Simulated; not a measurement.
# CaF2 (Fluorite): given cell or relaxed cell?, part 2 of 2

How far does the choice of cell move the gap? The case is CaF2 (Fluorite).

PBE, HSE06 and G0W0, plane waves, PAW. Known limits of the many-body steps: not at the basis limit.

So far. Step 2 (PBE bands at the given cell): The gap is indirect, with the least direct gap 0.25 eV higher. Step 4 (PBE at the relaxed cell): The gap is indirect, with the least direct gap 0.25 eV higher.

**5. HSE06 at the relaxed cell**

HSE06 mixes in a quarter of exact exchange at short range. Exchange couples all pairs of k points, which makes a full band path dear, so levels are read on the mesh and at chosen points.

This step: DFT, HSE06, plane waves, PAW.

input.yaml

```yaml
crystal:
  lattice:
    - [0.0, 2.7551991925, 2.7551991925]
    - [2.7551991925, 0.0, 2.7551991925]
    - [2.7551991925, 2.7551991925, 0.0]
  atoms:
    - { symbol: Ca, position: [0.0, 0.0, 0.0] }
    - { symbol: F, position: [0.25, 0.25, 0.25] }
    - { symbol: F, position: [0.75, 0.75, 0.75] }
kpoints:
  mp_grid: { grid: [4, 4, 4] }
  band_path:
    path:
      - [0.0, 0.0, 0.0]
      - [0.5, 0.0, 0.5]
      - [0.625, 0.25, 0.625]
      - [0.375, 0.375, 0.75]
      - [0.5, 0.5, 0.5]
      - [0.5, 0.25, 0.75]
    npoints: 1
hamiltonian:
  xc: hse06
scf:
  occupations: { method: fixed }
  n_extra_bands: 5
output:
  eigenvalues: true
  write_density: true
  write_potential: true
  elf: true
  volumetric_format: npy
```

Command:

```console
dft run input.yaml --threads 3 --pin off --max-ram 92160MiB --backend cuda --events-out ev --progress --plain --runs-dir out --devices 1 --max-vram 13GiB  # rebuilt from the run's record
```

Numbers of over 12 decimals in the logs are rounded to 6 here.

The log of the run:

```text
[...]
GPUs: using 1 of 1 available (devices: 1).
[...]
davidson cushion auto → on  (no smearing: the cushion is to keep the highest requested band from converging to the state above it; pin scf.eigensolver.cushion to override)
[...]
GPU FFT provider: cuFFT
GPU libraries: cuBLAS 13.8.2, cuFFT 12.4.0, cuSOLVER 12.3.4
Crystal: 3 atoms, lattice volume = 41.830 Å³
Basis set: ecut = 420 eV, 869 PW (Γ)
[...]
Fermi energy:    1.470009 eV
[...]
--- Band table (eV; the first three rows and the last of 8) ---
  k-point 0: bands = [... 8 lower, -0.6338, 1.2070, 1.2070, 1.2070, 10.6729, 13.1649, 13.1649, 15.3214, ... 1 higher]
  k-point 1: bands = [... 8 lower, -0.2194, 0.6621, 0.9538, 0.9538, 12.0095, 13.2653, 13.2653, 14.8857, ... 1 higher]
  k-point 2: bands = [... 8 lower, 0.1637, 0.2239, 0.6047, 0.6047, 13.3729, 13.3729, 13.6993, 14.1433, ... 1 higher]
  k-point 7: bands = [... 8 lower, 0.4096, 0.4096, 1.2089, 1.3787, 12.1869, 13.7854, 13.9193, 13.9193, ... 1 higher]
[key lines of the parts left out:]
Free energy (F): -3440.365043 eV
```

Run time: 5.9 s. Hardware: 1 × NVIDIA H100 80GB HBM3 (shared by 6 runs) with 3 threads of AMD EPYC 7R13 (Zen 3), shared host; peak memory 1 GiB; 7.9 s of CPU time.

Numbers from this step:

```
gap                  : 9.203 eV
valence top at       : X
conduction bottom at : Γ
least direct gap     : 9.466 eV
```

The gap stands +2.06 eV against PBE.

**6. G0W0 at the relaxed cell**

Now the one-shot GW correction: screening in the RPA, then the self-energy of the levels asked for.

This step: G0W0 on PBE, plane waves, PAW.

input.yaml

```yaml
crystal:
  lattice:
    - [0.0, 2.7551991925, 2.7551991925]
    - [2.7551991925, 0.0, 2.7551991925]
    - [2.7551991925, 2.7551991925, 0.0]
  atoms:
    - { symbol: Ca, position: [0.0, 0.0, 0.0] }
    - { symbol: F, position: [0.25, 0.25, 0.25] }
    - { symbol: F, position: [0.75, 0.75, 0.75] }
kpoints:
  mp_grid: { grid: [6, 6, 6] }
hamiltonian:
  xc: pbe
scf:
  occupations: { method: fixed }
gw:
  n_empty_bands: 124
  ecut_chi: 120
  qp_bands: [v2, c2]
  qp_kpoints: band_edges
  screening: { model: contour_deformation }
```

The log of the run:

```text
GPUs: using 1 of 1 available (devices: 1).
[...]
GPU FFT provider: cuFFT
GPU libraries: cuBLAS 13.8.2, cuFFT 12.4.0, cuSOLVER 12.3.4
Crystal: 3 atoms, lattice volume = 41.830 Å³
Basis set: ecut = 420 eV, 869 PW (Γ)
Bands: 16, of which v1, the nominal top of the filled ones, is band 12 counted from 1 (11 counted from 0)
Symmetry: 48 space group operations
[...]
k-points: 16 of 216
[...]
14    14     12.5944    -8.4574    -4.7338   -16.3639  0.8469    15.8673    15.7670  root ?
    15    11      2.7838   -31.4021     5.5657   -23.7317  0.7920     0.6305     0.6792  root
    15    12      3.0157   -31.9162     5.6291   -24.1946  0.7925     0.8764     0.9233  root
    15    13     11.3452    -8.1265    -3.7820   -14.2468  0.8590    13.7240    13.6835  root
    15    14     12.6187    -9.1903    -4.5781   -16.8973  0.8527    15.8325    15.7476  root
[key lines of the parts left out:]
SCF converged after 7 iterations
Free energy (F): -3439.811413 eV
Fermi energy:    3.075153 eV
```

Run time: 8.5 s. Hardware: 1 × NVIDIA H100 80GB HBM3 (shared by 6 runs) with 3 threads; peak memory 1.1 GiB.

Numbers from this step:

- bands summed: 136
- RPA ε∞ on this mesh (eigenvalues): 2.174, 2.174, 2.174
- plane waves in the screening matrix: 137
- G0W0 gap on the mesh: 10.18 eV
- k of the valence top: 0, -0.5, -0.5
- k of the conduction bottom: 0, 0, 0
- starting gap on the mesh: 7.144 eV
- least direct G0W0 gap on the computed points: 10.48 eV

The gap on the mesh goes from 7.14 eV to 10.18 eV, a correction of +3.04 eV. Between the two edge states, bare exchange in place of the xc potential would open the gap by 11.96 eV, and correlation takes back 8.92 eV.

**7. G0W0 at the given cell**

input.yaml, the sections that differ from step 6:

```yaml
crystal:
  lattice:
    - [0.0, 2.731, 2.731]
    - [2.731, 0.0, 2.731]
    - [2.731, 2.731, 0.0]
  atoms:
    - { symbol: Ca, position: [0.0, 0.0, 0.0] }
    - { symbol: F, position: [0.25, 0.25, 0.25] }
    - { symbol: F, position: [0.75, 0.75, 0.75] }
gw:
  n_empty_bands: 121
  ecut_chi: 120
  qp_bands: [v2, c2]
  qp_kpoints: band_edges
  screening: { model: contour_deformation }
# kpoints, hamiltonian, scf: as in step 6
```

The log of the run:

```text
GPUs: using 1 of 1 available (devices: 1).
[...]
GPU FFT provider: cuFFT
GPU libraries: cuBLAS 13.8.2, cuFFT 12.4.0, cuSOLVER 12.3.4
Crystal: 3 atoms, lattice volume = 40.738 Å³
Basis set: ecut = 420 eV, 821 PW (Γ)
Bands: 16, of which v1, the nominal top of the filled ones, is band 12 counted from 1 (11 counted from 0)
Symmetry: 48 space group operations
[...]
k-points: 16 of 216
[...]
9    14     13.1554    -8.4143    -4.9138   -16.6111  0.8464    16.5470    16.4384  root ?
[...]
15    11      3.0223   -31.4522     5.5709   -23.7771  0.7938     0.8708     0.9181  root
    15    12      3.2647   -31.9754     5.6344   -24.2495  0.7943     1.1277     1.1731  root
    15    13     11.6804    -8.1849    -3.7909   -14.2938  0.8599    14.0367    13.9983  root
    15    14     13.0270    -9.2803    -4.5987   -17.0070  0.8536    16.2370    16.1550  root
[key lines of the parts left out:]
SCF converged after 7 iterations
Free energy (F): -3439.803808 eV
Fermi energy:    3.326241 eV
```

It took 8.6 s on 1 × NVIDIA H100 80GB HBM3 (shared by 6 runs) with 3 threads; peak memory 1.1 GiB; 11 s of CPU time.

Numbers from this step:

```yaml
bands_summed: 133
rpa_eps_infinity_on_this_mesh_eigenvalues: 2.193, 2.193, 2.193
plane_waves_in_the_screening_matrix: 113
g0w0_gap_on_the_mesh: 10.34 eV
k_of_the_valence_top: 0, -0.5, -0.5
k_of_the_conduction_bottom: 0, 0, 0
starting_gap_on_the_mesh: 7.301 eV
least_direct_g0w0_gap_on_the_computed_points: 10.64 eV
```

The gap on the mesh goes from 7.30 eV to 10.34 eV, a correction of +3.04 eV. Between the two edge states, bare exchange in place of the xc potential would open the gap by 12.00 eV, and correlation takes back 8.96 eV.

**8. Together**

G0W0 rows are gaps on the mesh, lowered by the amount that the mesh misses the start's edges, a rough step that assumes the same correction there.

```
   level  given cell (eV)  relaxed cell (eV)  change (eV)
     PBE             7.30               7.14        −0.16
   HSE06                -               9.20            -
G0W0@PBE            10.34              10.18        −0.15
```

**9. Summary of results**

```yaml
volume_change: +2.7 %
pbe_given_cell: 7.30 eV
pbe_relaxed_cell: 7.14 eV
hse06_relaxed_cell: 9.20 eV
g0w0_pbe_relaxed_cell: 10.18 eV
g0w0_pbe_given_cell: 10.34 eV
known_limits: not at the basis limit
```

Relaxation changes the volume by +2.7 % and the gap by −0.16 eV (PBE) and −0.15 eV (G0W0@PBE). Bands and cutoff are finite, so the gap is not at the basis limit. The miss can reach some tenths of an eV and take either sign; the mesh is an error of its own.

[Paths, hosts, dates, memory and timing lines, banners, echoed tables and standing remarks are left out of the program output.]

[Logs are printed without paths, hosts, clocks, repeated set-up lines and the standing remarks that a program may print on its own settings, such as how far it seeks lower states.]

[Runs of the session that timed out or met a known fault of the program may be left out.]

[Cells called generated may have been cut or substituted from an entry of the Crystallography Open Database or the Materials Project.]

[Hosts, paths, dates, database ids (printed as entryN), source tags and the programs' standing remarks are cut or masked in the printed files.]
